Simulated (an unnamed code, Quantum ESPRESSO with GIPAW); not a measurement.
# Na3YCl6: telling polymorphs apart by 35Cl NMR

All values are calculated: GIPAW with PBEsol, plane-wave PAW files from pslibrary 1.0.0 recipes, without spin-orbit coupling (Quantum ESPRESSO with GIPAW, a patched development version); field gradients by the unnamed code, PAW set soft_2. Shifts follow from reference lines fitted to measured solids with this functional and these files. 35Cl: δ = (909.6 − σ) / 1.084, zero at aqueous Cl-, fitted to 5 measured values, from AlCl3, CuCl, KCl, LiCl and NaCl, with a scatter of 4.3 ppm r.m.s., with σ taken with the shape term of a sphere. Kinds of site that fitted badly were split off after the misses were seen, so the scatter is that of the points kept. Spans are on the shift scale, from tensors without the shape term.

Some cells are computed entries of the Materials Project and may be hypothetical forms.

2 structures of Na3YCl6 from crystal databases, some of which may be hypothetical or stable only far from ambient conditions:

```
form  space group  atoms in the primitive cell     its edges (Å)                geometry                 Cl sites
   A        Fm-3m                           10  7.40, 7.40, 7.40  atoms and cell relaxed  bound to YNa5 (6 atoms)
   B          R-3                           10  7.38, 7.38, 7.38  atoms and cell relaxed  bound to YNa3 (6 atoms)
```

One of them gives these 35Cl lines:

```
δ_iso (ppm)  relative area  span (ppm)  |C_Q| (MHz)   η_Q
      136.8              1       256.7         7.87  0.23
```

Simulated spectrum: 35Cl static powder, 23.5 T (98.1 MHz), central transition to second order, lines broadened by 23 ppm; rigid lattice, with dipolar and J couplings and satellite transitions left out.

| δ (ppm) | intensity |
| --- | --- |
| 711 | 0.00 |
| 666 | 0.00 |
| 622 | 0.01 |
| 577 | 0.14 |
| 536 | 0.49 |
| 492 | 0.78 |
| 475 | 1.00 |
| 448 | 0.71 |
| 407 | 0.53 |
| 362 | 0.44 |
| 318 | 0.40 |
| 277 | 0.38 |
| 232 | 0.35 |
| 188 | 0.33 |
| 144 | 0.32 |
| 103 | 0.31 |
| 58 | 0.30 |
| 14 | 0.31 |
| -27 | 0.39 |
| -72 | 0.46 |
| -116 | 0.47 |
| -157 | 0.50 |
| -201 | 0.53 |
| -246 | 0.58 |
| -290 | 0.68 |
| -331 | 0.93 |
| -341 | 1.00 |
| -376 | 0.76 |
| -420 | 0.62 |
| -461 | 0.55 |
| -505 | 0.50 |
| -550 | 0.46 |
| -591 | 0.09 |
| -635 | 0.01 |
| -680 | 0.00 |
| -721 | 0.00 |

Most prominent maxima (ppm: height): 475: 1.00, -341: 1.00.

Q: Which of the structures gives this set of lines?

Form B (R-3). The calculated lines of all forms:

```
form  δ_iso (ppm)  relative area  span (ppm)  |C_Q| (MHz)   η_Q
   A        164.7              1       260.1         4.54  0.00
   B        136.8              1       256.7         7.87  0.23
```

What tells it apart: from A, the position, 27.9 ppm apart in the mean, several times the scatter of the reference line.

Wall times in the study that this comes from, which may hold more runs than are used here (PBEsol, Na3YCl6, 10 atoms, k-mesh 3×3×3), on shared hosts:

| program | run | cutoff | hardware | runs | wall time |
| --- | --- | --- | --- | --- | --- |
| unnamed code | SCF and fields at the nuclei | 420 eV | 4 threads of AMD EPYC 9R45 (Zen 5) | 2 | 0.63 to 0.82 s each |

Each time is that of one step. Some steps read the files of earlier runs, which need not all be listed here.

[Logs are printed without paths, hosts, clocks, repeated set-up lines and the standing remarks that a program may print on its own settings, such as how far it seeks lower states.]

[Hosts, paths, dates, database ids (printed as entryN), source tags and the programs' standing remarks are cut or masked in the printed files.]

[This study's Quantum ESPRESSO runs used a patched development version (8.0dev).]
